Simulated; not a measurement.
## Sb_Zn-S_F (+1) in a 40-atom cell of KZnF3 (Pm-3m)

How does the lattice of KZnF3 (Pm-3m) respond to Sb_Zn-S_F at charge +1, and which states lie at the filling edge? The model is a cell of 40 host atoms with 1 Zn and 1 F taken out and 1 Sb and 1 S put in.

Main program and level: unnamed code; plane-wave PAW DFT, PBEsol; relaxation and single points of a defect supercell at fixed charge in a uniform background.

### 1. Starting point

The cell holds 40 atoms: 8 K, 7 Zn, 1 S, 23 F and 1 Sb. Cell: a = 8.104 Å, b = 8.104 Å, c = 8.104 Å, α = 90.0°, β = 90.0°, γ = 90.0°. It derives from KZnF3 (space group Pm-3m). Nearest the centre at fractional (0.875, 0.250, 0.250): S3 at 1.01 Å, Sb22 at 1.01 Å, F24 at 2.27 Å, F30 at 2.27 Å, F25 at 2.27 Å, F34 at 2.27 Å, Zn2 at 3.04 Å, K1 at 3.04 Å. The cell carries charge +1.

Screening for the image-charge correction: ε∞ = 2.43, ε0 = 9.94, computed on the host (DFPT, PBEsol).

The cell's shortest repeat is 8.1 Å.

The run is spin-polarised, with the moment locked to 1 μB.

### 2. Relaxation, PBEsol

Random displacements of about 0.05 Å break the site symmetry at the start, so that the relaxation can reach a distorted minimum if there is one. Forces are taken at one point at (¼, ¼, ¼). The cell holds 1 electron fewer than the neutral one, with a uniform background that keeps it neutral on the whole. The electron count is odd, so at least one spin is unpaired; this run locks the moment at 1 μB.

qp1_M1.relax/input.yaml

```yaml
crystal:
  lattice:
    - [8.10382899, 0.0, 0.0]
    - [0.0, 8.10382899, 0.0]
    - [0.0, 0.0, 8.10382899]
  atoms:
    - { symbol: K, position: [0.0, 0.0, 0.0] }
    - { symbol: Zn, position: [0.25, 0.25, 0.25] }
    - { symbol: S, position: [0.0, 0.25, 0.25] }
    - { symbol: F, position: [0.25, 0.0, 0.25] }
    - { symbol: F, position: [0.25, 0.25, 0.0] }
    - { symbol: K, position: [0.0, 0.0, 0.5] }
    - { symbol: Zn, position: [0.25, 0.25, 0.75] }
    - { symbol: F, position: [0.0, 0.25, 0.75] }
    - { symbol: F, position: [0.25, 0.0, 0.75] }
    - { symbol: F, position: [0.25, 0.25, 0.5] }
    - { symbol: K, position: [0.0, 0.5, 0.0] }
    - { symbol: Zn, position: [0.25, 0.75, 0.25] }
    - { symbol: F, position: [0.0, 0.75, 0.25] }
    - { symbol: F, position: [0.25, 0.5, 0.25] }
    - { symbol: F, position: [0.25, 0.75, 0.0] }
    - { symbol: K, position: [0.0, 0.5, 0.5] }
    - { symbol: Zn, position: [0.25, 0.75, 0.75] }
    - { symbol: F, position: [0.0, 0.75, 0.75] }
    - { symbol: F, position: [0.25, 0.5, 0.75] }
    - { symbol: F, position: [0.25, 0.75, 0.5] }
    - { symbol: K, position: [0.5, 0.0, 0.0] }
    - { symbol: Sb, position: [0.75, 0.25, 0.25] }
    - { symbol: F, position: [0.5, 0.25, 0.25] }
    - { symbol: F, position: [0.75, 0.0, 0.25] }
    - { symbol: F, position: [0.75, 0.25, 0.0] }
    - { symbol: K, position: [0.5, 0.0, 0.5] }
    - { symbol: Zn, position: [0.75, 0.25, 0.75] }
    - { symbol: F, position: [0.5, 0.25, 0.75] }
    - { symbol: F, position: [0.75, 0.0, 0.75] }
    - { symbol: F, position: [0.75, 0.25, 0.5] }
    - { symbol: K, position: [0.5, 0.5, 0.0] }
    - { symbol: Zn, position: [0.75, 0.75, 0.25] }
    - { symbol: F, position: [0.5, 0.75, 0.25] }
    - { symbol: F, position: [0.75, 0.5, 0.25] }
    - { symbol: F, position: [0.75, 0.75, 0.0] }
    - { symbol: K, position: [0.5, 0.5, 0.5] }
    - { symbol: Zn, position: [0.75, 0.75, 0.75] }
    - { symbol: F, position: [0.5, 0.75, 0.75] }
    - { symbol: F, position: [0.75, 0.5, 0.75] }
    - { symbol: F, position: [0.75, 0.75, 0.5] }
  host:
    repeats: [2, 2, 2]
    atoms:
      - { symbol: K, position: [0.0, 0.0, 0.0] }
      - { symbol: Zn, position: [0.5, 0.5, 0.5] }
      - { symbol: F, position: [0.0, 0.5, 0.5] }
      - { symbol: F, position: [0.5, 0.0, 0.5] }
      - { symbol: F, position: [0.5, 0.5, 0.0] }
total_charge: 1
basis:
  ecutwfc: 420
  xc_grid: 2
hamiltonian:
  xc: pbesol
kpoints:
  mp_grid: { grid: [1, 1, 1], shift: [0.25, 0.25, 0.25] }
magnetization:
  spin_polarized: true
  initial_magnetization: 1
  spin_locking: { lock_magnetization: hard }
scf:
  occupations: { method: fixed }
  max_iter: 80
output:
  forces: true
  charged_corrections:
    epsilon: 2.43
    static_epsilon: 9.94
    defect_position: [0.875, 0.25, 0.25]
relax:
  f_tol: 0.02
  max_steps: 80
  random_displacement: { amplitude: 0.05, seed: 2013 }
checkpoint:
  write: "../qp1_M1.relax.run"
  compress: false
  write_wavefunctions: true
  write_every: 100000
```

The run is started by

```sh
$ dft run input.yaml --threads 2 --pin off --max-ram 3768MiB --backend cpu --events-out ev --progress --plain --runs-dir out
```

Numbers of over 12 decimals in the logs are rounded to 6 here.

Log:

```text
[... repeated set-up lines and file paths are left out, and long positions are rounded to six places ...]
Engine: dft, aarch64-unknown-linux-gnu
Pseudopotentials: kind: paw
Pseudopotential: K, paw, valence charge 9, recommended cutoff 420 eV (normal), K.paw
Pseudopotential: Zn, paw, valence charge 12, recommended cutoff 420 eV (normal), Zn.paw
Pseudopotential: S, paw, valence charge 6, recommended cutoff 420 eV (normal), S.paw
Pseudopotential: F, paw, valence charge 7, recommended cutoff 420 eV (normal), F.paw
Pseudopotential: Sb, paw, valence charge 15, recommended cutoff 420 eV (normal), Sb.paw
Functional definition: PBEsol
  exchange = pbesol_x
  correlation = pbesol_c
Crystal: 40 atoms, lattice volume = 532.195 Å³
Basis set: ecut = 420 eV, 10395 PW (Γ), exchange–correlation on 120×120×120 points (8 copies of the dense FFT grid, shifted against one another)
Bands: 209, of which v1, the nominal top of the filled ones, is band 169 counted from 1 (168 counted from 0)
Symmetry: 1 space group operations
k-points: 1
Non-local potential: K, projectors of the file, l = 0: 3, l = 1: 2, l = 2: 2
Non-local potential: Zn, projectors of the file, l = 0: 2, l = 1: 2, l = 2: 3, l = 3: 1
Non-local potential: S, projectors of the file, l = 0: 2, l = 1: 2, l = 2: 2
Non-local potential: F, projectors of the file, l = 0: 2, l = 1: 2, l = 2: 1
Non-local potential: Sb, projectors of the file, l = 0: 2, l = 1: 2, l = 2: 2, l = 3: 2
PAW form: soft (Blöchl's): semilocal exchange-correlation on the pseudo side does not see the compensation charge
PAW frozen core: K, regenerated for the run's functional, and the local potential with it (the file was generated under x = pbe(κ = 0.804, μ = 0.219515), c = pbe(β = 0.066725))
PAW frozen core: Zn, regenerated for the run's functional, and the local potential with it (the file was generated under x = pbe(κ = 0.804, μ = 0.219515), c = pbe(β = 0.066725))
PAW frozen core: S, regenerated for the run's functional, and the local potential with it (the file was generated under x = pbe(κ = 0.804, μ = 0.219515), c = pbe(β = 0.066725))
PAW frozen core: F, regenerated for the run's functional, and the local potential with it (the file was generated under x = pbe(κ = 0.804, μ = 0.219515), c = pbe(β = 0.066725))
PAW frozen core: Sb, regenerated for the run's functional, and the local potential with it (the file was generated under x = pbe(κ = 0.804, μ = 0.219515), c = pbe(β = 0.066725))
PAW one-centre angular grid: K, 110 points (default); XC on 64 Gauss nodes
PAW one-centre angular grid: Zn, 590 points (default); XC on 64 Gauss nodes
PAW one-centre angular grid: S, 110 points (default); XC on 64 Gauss nodes
PAW one-centre angular grid: F, 110 points (default); XC on 64 Gauss nodes
PAW one-centre angular grid: Sb, 590 points (default); XC on 64 Gauss nodes
Initial density: superposition of atomic densities (chi_scale 0.1, normalization cell, long waves kept (reshape's long-wave potential 0.25 eV rms))
Starting moments: Σ|m| = 1 μB on 40 of 40 sites
Initial wavefunctions: pseudopotential atomic-orbital guess
Functional: x = pbesol(κ = 0.804, μ = 0.123457), c = pbesol(β = 0.046)
SCF iter   1: F=—  HF=-60886.975882 eV  |F-HF|=—  |Δ(HF+E_count)|=         —  Δρ=9.60e-2 (↑9.37e-2 ↓9.60e-2)  dr2=1.58e2  dr2_m=9.09e-2  M=1.000 μB ∫|m|=1.049 μB  β_m=0.30  ethr=3.10e-3  ⟨swp⟩=6.0  Hψ=1538  notcnv=0  defer=72
preconditioner: auto → Resta (q_TF=auto, 2.528 Å⁻¹)  ε∞=4.3  [insulator: Δε(μ)=1.709 eV  Ē_g=15.610 eV  n_scr=146 (ndim 8)  ℏωp=28.4 eV  f_vac=0.006  ε∞_Penn≈4.3]
spin=Collinear: Resta preconditioning applied to the charge; magnetization (m = ρ↑ − ρ↓) channel mixes plain (no charge-response kernel on spin).
SCF iter   2: F=—  HF=-60847.458723 eV  |F-HF|=—  |Δ(HF+E_count)|=    3.95e1  Δρ=3.94e-2 (↑3.73e-2 ↓3.94e-2)  dr2=3.34e1  dr2_m=7.51e-2  M=1.000 μB ∫|m|=1.055 μB  β_m=0.39  ethr=3.10e-3  ⟨swp⟩=4.0  Hψ=805  notcnv=0  defer=75
SCF iter   3: F=—  HF=-60836.427389 eV  |F-HF|=—  |Δ(HF+E_count)|=    1.10e1  Δρ=1.53e-2 (↑1.46e-2 ↓1.53e-2)  dr2=6.30e0  dr2_m=2.77e-2  M=1.000 μB ∫|m|=1.057 μB  β_m=0.59  ethr=3.10e-3  ⟨swp⟩=3.5  Hψ=806  notcnv=0  defer=76
SCF iter   4: F=—  HF=-60833.518874 eV  |F-HF|=—  |Δ(HF+E_count)|=    2.91e0  Δρ=4.45e-3 (↑4.29e-3 ↓4.45e-3)  dr2=3.82e-1  dr2_m=1.98e-3  M=1.000 μB ∫|m|=1.062 μB  β_m=0.80  ethr=1.87e-3  ⟨swp⟩=2.5  Hψ=806  notcnv=0  defer=77
SCF iter   5: F=—  HF=-60833.556894 eV  |F-HF|=—  |Δ(HF+E_count)|=   3.80e-2  Δρ=3.09e-3 (↑3.01e-3 ↓3.09e-3)  dr2=1.38e-1  dr2_m=7.94e-5  M=1.000 μB ∫|m|=1.063 μB  β_m=0.64  ethr=1.13e-4  ⟨swp⟩=3.0  Hψ=665  notcnv=0  defer=77
SCF iter   6: F=—  HF=-60833.499365 eV  |F-HF|=—  |Δ(HF+E_count)|=   5.75e-2  Δρ=5.52e-4 (↑5.52e-4 ↓5.39e-4)  dr2=1.14e-2  dr2_m=1.32e-5  M=1.000 μB ∫|m|=1.063 μB  β_m=0.77  ethr=4.09e-5  ⟨swp⟩=2.5  Hψ=762  notcnv=0  defer=77
SCF iter   7: F=—  HF=-60833.498518 eV  |F-HF|=—  |Δ(HF+E_count)|=   8.47e-4  Δρ=3.79e-4 (↑3.32e-4 ↓3.79e-4)  dr2=1.49e-3  dr2_m=8.11e-6  M=1.000 μB ∫|m|=1.063 μB  β_m=0.75  ethr=3.37e-6  ⟨swp⟩=3.0  Hψ=683  notcnv=0  defer=77
SCF iter   8: F=—  HF=-60833.499769 eV  |F-HF|=—  |Δ(HF+E_count)|=   1.25e-3  Δρ=1.87e-4 (↑1.79e-4 ↓1.87e-4)  dr2=4.39e-4  dr2_m=1.54e-6  M=1.000 μB ∫|m|=1.063 μB  β_m=0.70  ethr=4.42e-7  ⟨swp⟩=2.0  Hψ=621  notcnv=0  defer=77
SCF iter   9: F=—  HF=-60833.499701 eV  |F-HF|=—  |Δ(HF+E_count)|=   6.82e-5  Δρ=6.96e-5 (↑6.88e-5 ↓6.96e-5)  dr2=6.60e-5  dr2_m=2.51e-7  M=1.000 μB ∫|m|=1.063 μB  β_m=0.75  ethr=1.30e-7  ⟨swp⟩=2.0  Hψ=618  notcnv=0  defer=77
SCF iter  10: F=—  HF=-60833.499722 eV  |F-HF|=—  |Δ(HF+E_count)|=   2.12e-5  Δρ=3.01e-5 (↑2.88e-5 ↓3.01e-5)  dr2=1.32e-5  dr2_m=1.45e-8  M=1.000 μB ∫|m|=1.063 μB  β_m=0.66  ethr=1.96e-8  ⟨swp⟩=2.0  Hψ=651  notcnv=0  defer=77
SCF iter  11: F=-60833.499720 eV  HF=-60833.499721 eV  |F-HF|=1.07e-6  |Δ(HF+E_count)|=   7.52e-7  Δρ=1.28e-5 (↑1.24e-5 ↓1.28e-5)  dr2=2.18e-6  dr2_m=4.91e-9  M=1.000 μB ∫|m|=1.063 μB  ethr=2.97e-9  ⟨swp⟩=4.0  Hψ=1182  notcnv=0
SCF 1 converged in 11 iterations: F = -60833.499720 eV  dr2 = 2.18e-6
  greatest PAW one-centre occupation: 0.999 electrons in one spin orbital (limit 2), on the Sb atom at site 21 (counted from 0), in its partial waves of l = 2
relax step   1: F+E_penalty+E_count = -60833.49971994 eV  Δ(F+E_penalty+E_count) = +0.000e0 eV  max|allowed force component| = 2.355e0 eV/Å  Δτ_max = 0.0000 Å  (11 SCF iters, dr2 threshold 1.00e-5 eV, accepted)
[... the SCF cycles and remarks between the steps are left out from here to the last step ...]
[...]
NSCF: frozen V_eff on 1 k-points
the band table was solved once a step of the walk had ended and its energy, with any forces and stress, was formed, with the checks that follow a solve (1795 applications of the Hamiltonian). They found nothing against the state; [...]
SCF converged after 8 iterations
Stability checked in part: among states of this total moment the steps that led to this state did not find it unstable. No probe was made; neither looks for a lower state of another moment (fixed_total_moment; see scf.lower_state_search)
Magnetization: 1.0000 μB (169.0000 up, 168.0000 down)
Absolute magnetization: 1.0541 μB (∫|ρ↑−ρ↓|, with the PAW one-centre terms)
Spin contamination: 0.0009 ħ² per cell (⟨S²⟩ above its minimum at these occupations)
Per-site moments (μB) at R_I (Å): [(0.000605714, 1.037244), (0.018720, 0.801217), (0.144592, 0.902429), [... 37 left out ...]
Free energy (F): -60835.634631 eV
Harris-Foulkes:  -60835.634631 eV  (|F-HF|=2.52e-9)
Internal energy: -60835.634631 eV  (E = F + TS)
E sigma→0 (E₀):  -60835.634631 eV
Fermi energy:    6.384320 (↑ 6.384320, ↓ 5.103387) eV
--- Per-component energies (eV) ---
  E_band       = -1273.666128
  E_kinetic    = 8014.925933
  E_local      = -31620.818023  (includes V_loc(G=0)·N_el)
  E_nonlocal   = 6575.667791
  E_hartree    = 12530.723224
  E_xc         = -4050.019472
  E_vxc        = -4182.739773  (∫ρ·V_xc dr)
  E_paw        = -28228.639624  (= ΣΔE_a)
  E_vpaw       = -5122.190752  (= ΣTr[D̂ρ^β])
  E_aug_tail   = 0.044010  (compensation charges beyond the density's cutoff)
  E_ewald      = -24065.333022
  E_core_change = 7.814553  (= ΣΔE_core)
  E_smearing   = -0.000000  (= −TS)
  E_closure    = -0.000000  (closes the sum)
  E_deformation_potential = 14.264329  (in the stress; not in F)
  Σ components = -60835.634631   (vs F -60835.634631, Δ=0.00e0)
--- Forces (eV/Å), atoms counted from 1 ---
  atom   1  K      0.00460772     0.00891407     0.01160665
  atom   2  Zn    -0.00579161    -0.00847220     0.00851314
  atom   3  S     -0.00227849     0.00054226     0.00581758
  atom   4  F      0.00390162     0.00580018    -0.00035600
  atom   5  F      0.00286313    -0.00186357    -0.00919570
  atom   6  K      0.00454155     0.00325546    -0.00524290
  atom   7  Zn     0.00207451     0.00143120    -0.00146652
  atom   8  F     -0.00139151    -0.00165074     0.00069254
  atom   9  F      0.00201487    -0.00175124     0.00020231
  atom  10  F     -0.00161667    -0.00048943     0.00249012
  atom  11  K      0.00503723    -0.00011984     0.00025581
  atom  12  Zn    -0.00348263    -0.00367011    -0.00291641
  atom  13  F      0.00272290     0.00027186     0.00086544
  atom  14  F      0.00080751     0.00311032     0.00315752
  atom  15  F     -0.00040616    -0.00179220    -0.00112141
  atom  16  K     -0.00107509    -0.00375252    -0.00636515
  atom  17  Zn     0.00471327    -0.00413919     0.00386837
  atom  18  F     -0.00160670    -0.00322692    -0.00389121
  atom  19  F      0.00145523     0.00437448    -0.00030962
  atom  20  F      0.00024965     0.00025717     0.00318377
  atom  21  K     -0.00780733     0.00288500     0.00665522
  atom  22  Sb     0.00509695    -0.00653806     0.00313704
  atom  23  F      0.00429631     0.00165945    -0.00555389
  atom  24  F     -0.00251112    -0.00601205    -0.00190523
  atom  25  F     -0.00220903     0.00040508    -0.00371921
  atom  26  K     -0.00483123     0.00112957    -0.00804486
  atom  27  Zn    -0.00125635    -0.00045105    -0.00391596
  atom  28  F      0.00047375     0.00005393     0.00355896
  atom  29  F      0.00083580     0.00066756    -0.00432218
  atom  30  F      0.00128871     0.00179440     0.00459029
  atom  31  K     -0.00797893     0.00182141    -0.00158819
  atom  32  Zn     0.00257873     0.00574795    -0.00159322
  atom  33  F     -0.00504186     0.00239316    -0.00307110
  atom  34  F      0.00583996     0.00182070     0.00056188
  atom  35  F     -0.00277200    -0.00127488    -0.00849537
  atom  36  K     -0.00016098     0.00093387    -0.00041266
  atom  37  Zn    -0.00626461    -0.00102204     0.00471031
  atom  38  F      0.00185823    -0.00155394     0.00128432
  atom  39  F      0.00058468     0.00106394     0.00142701
  atom  40  F      0.00064318    -0.00246439     0.00690181
  max |Σ_I F_I| component: 8.86e-5 eV/Å
--- Charged-cell corrections in eV (Makov–Payne, q = +1.000 e, ε = 9.940) ---
  F (periodic)     = -60835.634631  (uncorrected; the corrections below are reported, never added to it)
  E_corr1          = +0.253600  (monopole, q²α_M/2εL)
  F Makov-Payne    = -60835.381030  (F + E_corr1; no measured alignment; for a localised charge, not one spread in a band: unchecked)
  no potential alignment in this run, which stands beside a crystal: run the host's input off dft write-host-input, and read the two finished runs by dft place-levels (neither reads a slab, a wire or a sheet, whose cell leaves a vacuum)
--- Band table (eV) ---
  k-point 0 ↑: bands = ["-23.7099", "-23.6270", "-23.5491", "-23.4871", [... 201 left out ...] "15.6522", "15.7395", "15.8067", "15.8768"]
  k-point 0 ↓: bands = ["-23.6186", "-23.5285", "-23.4452", "-23.3826", [... 201 left out ...] "15.6658", "15.7507", "15.8191", "15.8909"]
--- Relaxed structure (18 steps of the walk, 17 accepted, 0 SCFs on fresh bases) ---
  F+E_penalty+E_count = -60835.63463089 eV   max|allowed force component| = 1.161e-2 eV/Å
  atoms:
    - { symbol: K, position: [0.001074, -0.047825, -0.039798] }
    - { symbol: Zn, position: [0.262371, 0.253460, 0.264756] }
    - { symbol: S, position: [0.012797, 0.224502, 0.166001] }
    - { symbol: F, position: [0.289094, -0.002608, 0.259854] }
    - { symbol: F, position: [0.307943, 0.252691, 0.001661] }
    - { symbol: K, position: [0.017358, -0.008898, 0.506175] }
    - { symbol: Zn, position: [0.253996, 0.249877, 0.760419] }
    - { symbol: F, position: [-0.002942, 0.249883, 0.775418] }
    - { symbol: F, position: [0.249207, -0.002388, 0.751490] }
    - { symbol: F, position: [0.226018, 0.250715, 0.512863] }
    - { symbol: K, position: [0.009035, 0.528518, -0.022618] }
    - { symbol: Zn, position: [0.254668, 0.754213, 0.249817] }
    - { symbol: F, position: [-0.001809, 0.765255, 0.247010] }
    - { symbol: F, position: [0.253814, 0.507284, 0.255239] }
    - { symbol: F, position: [0.248401, 0.750720, -0.003528] }
    - { symbol: K, position: [0.014125, 0.505622, 0.505617] }
    - { symbol: Zn, position: [0.252077, 0.748872, 0.745829] }
    - { symbol: F, position: [-0.000120, 0.742199, 0.731756] }
    - { symbol: F, position: [0.250836, 0.501367, 0.752935] }
    - { symbol: F, position: [0.252536, 0.751160, 0.500348] }
    - { symbol: K, position: [0.487806, -0.016260, -0.012214] }
    - { symbol: Sb, position: [0.745394, 0.250213, 0.251639] }
    - { symbol: F, position: [0.495151, 0.269062, 0.319687] }
    - { symbol: F, position: [0.698475, -0.002044, 0.244045] }
    - { symbol: F, position: [0.676531, 0.261236, 0.001059] }
    - { symbol: K, position: [0.492906, -0.009271, 0.516674] }
    - { symbol: Zn, position: [0.749620, 0.249281, 0.757411] }
    - { symbol: F, position: [0.505190, 0.250088, 0.716192] }
    - { symbol: F, position: [0.748458, -0.000940, 0.762783] }
    - { symbol: F, position: [0.785294, 0.231220, 0.505442] }
    - { symbol: K, position: [0.486919, 0.520022, -0.008121] }
    - { symbol: Zn, position: [0.750230, 0.753764, 0.249597] }
    - { symbol: F, position: [0.504877, 0.731983, 0.244192] }
    - { symbol: F, position: [0.752112, 0.506919, 0.279624] }
    - { symbol: F, position: [0.753917, 0.738890, -0.001408] }
    - { symbol: K, position: [0.491159, 0.519315, 0.515721] }
    - { symbol: Zn, position: [0.748770, 0.747941, 0.744392] }
    - { symbol: F, position: [0.500916, 0.749960, 0.750821] }
    - { symbol: F, position: [0.751505, 0.498258, 0.741540] }
    - { symbol: F, position: [0.748708, 0.767106, 0.497875] }
```

It took 6 min on 2 threads of Arm Neoverse V1, shared host; peak memory 1.5 GiB.

[end of part 1 of 2]

[Logs are printed without paths, hosts, clocks, repeated set-up lines and the standing remarks that a program may print on its own settings, such as how far it seeks lower states.]

[Hosts, paths, dates, database ids (printed as entryN), source tags and the programs' standing remarks are cut or masked in the printed files.]

[A defect's name tells the site on which it was built; relaxed atoms can leave that site.]

[For some hosts the program warned that the k-mesh of the response run may be too coarse for force constants and the static dielectric constant; such warnings are not shown here.]
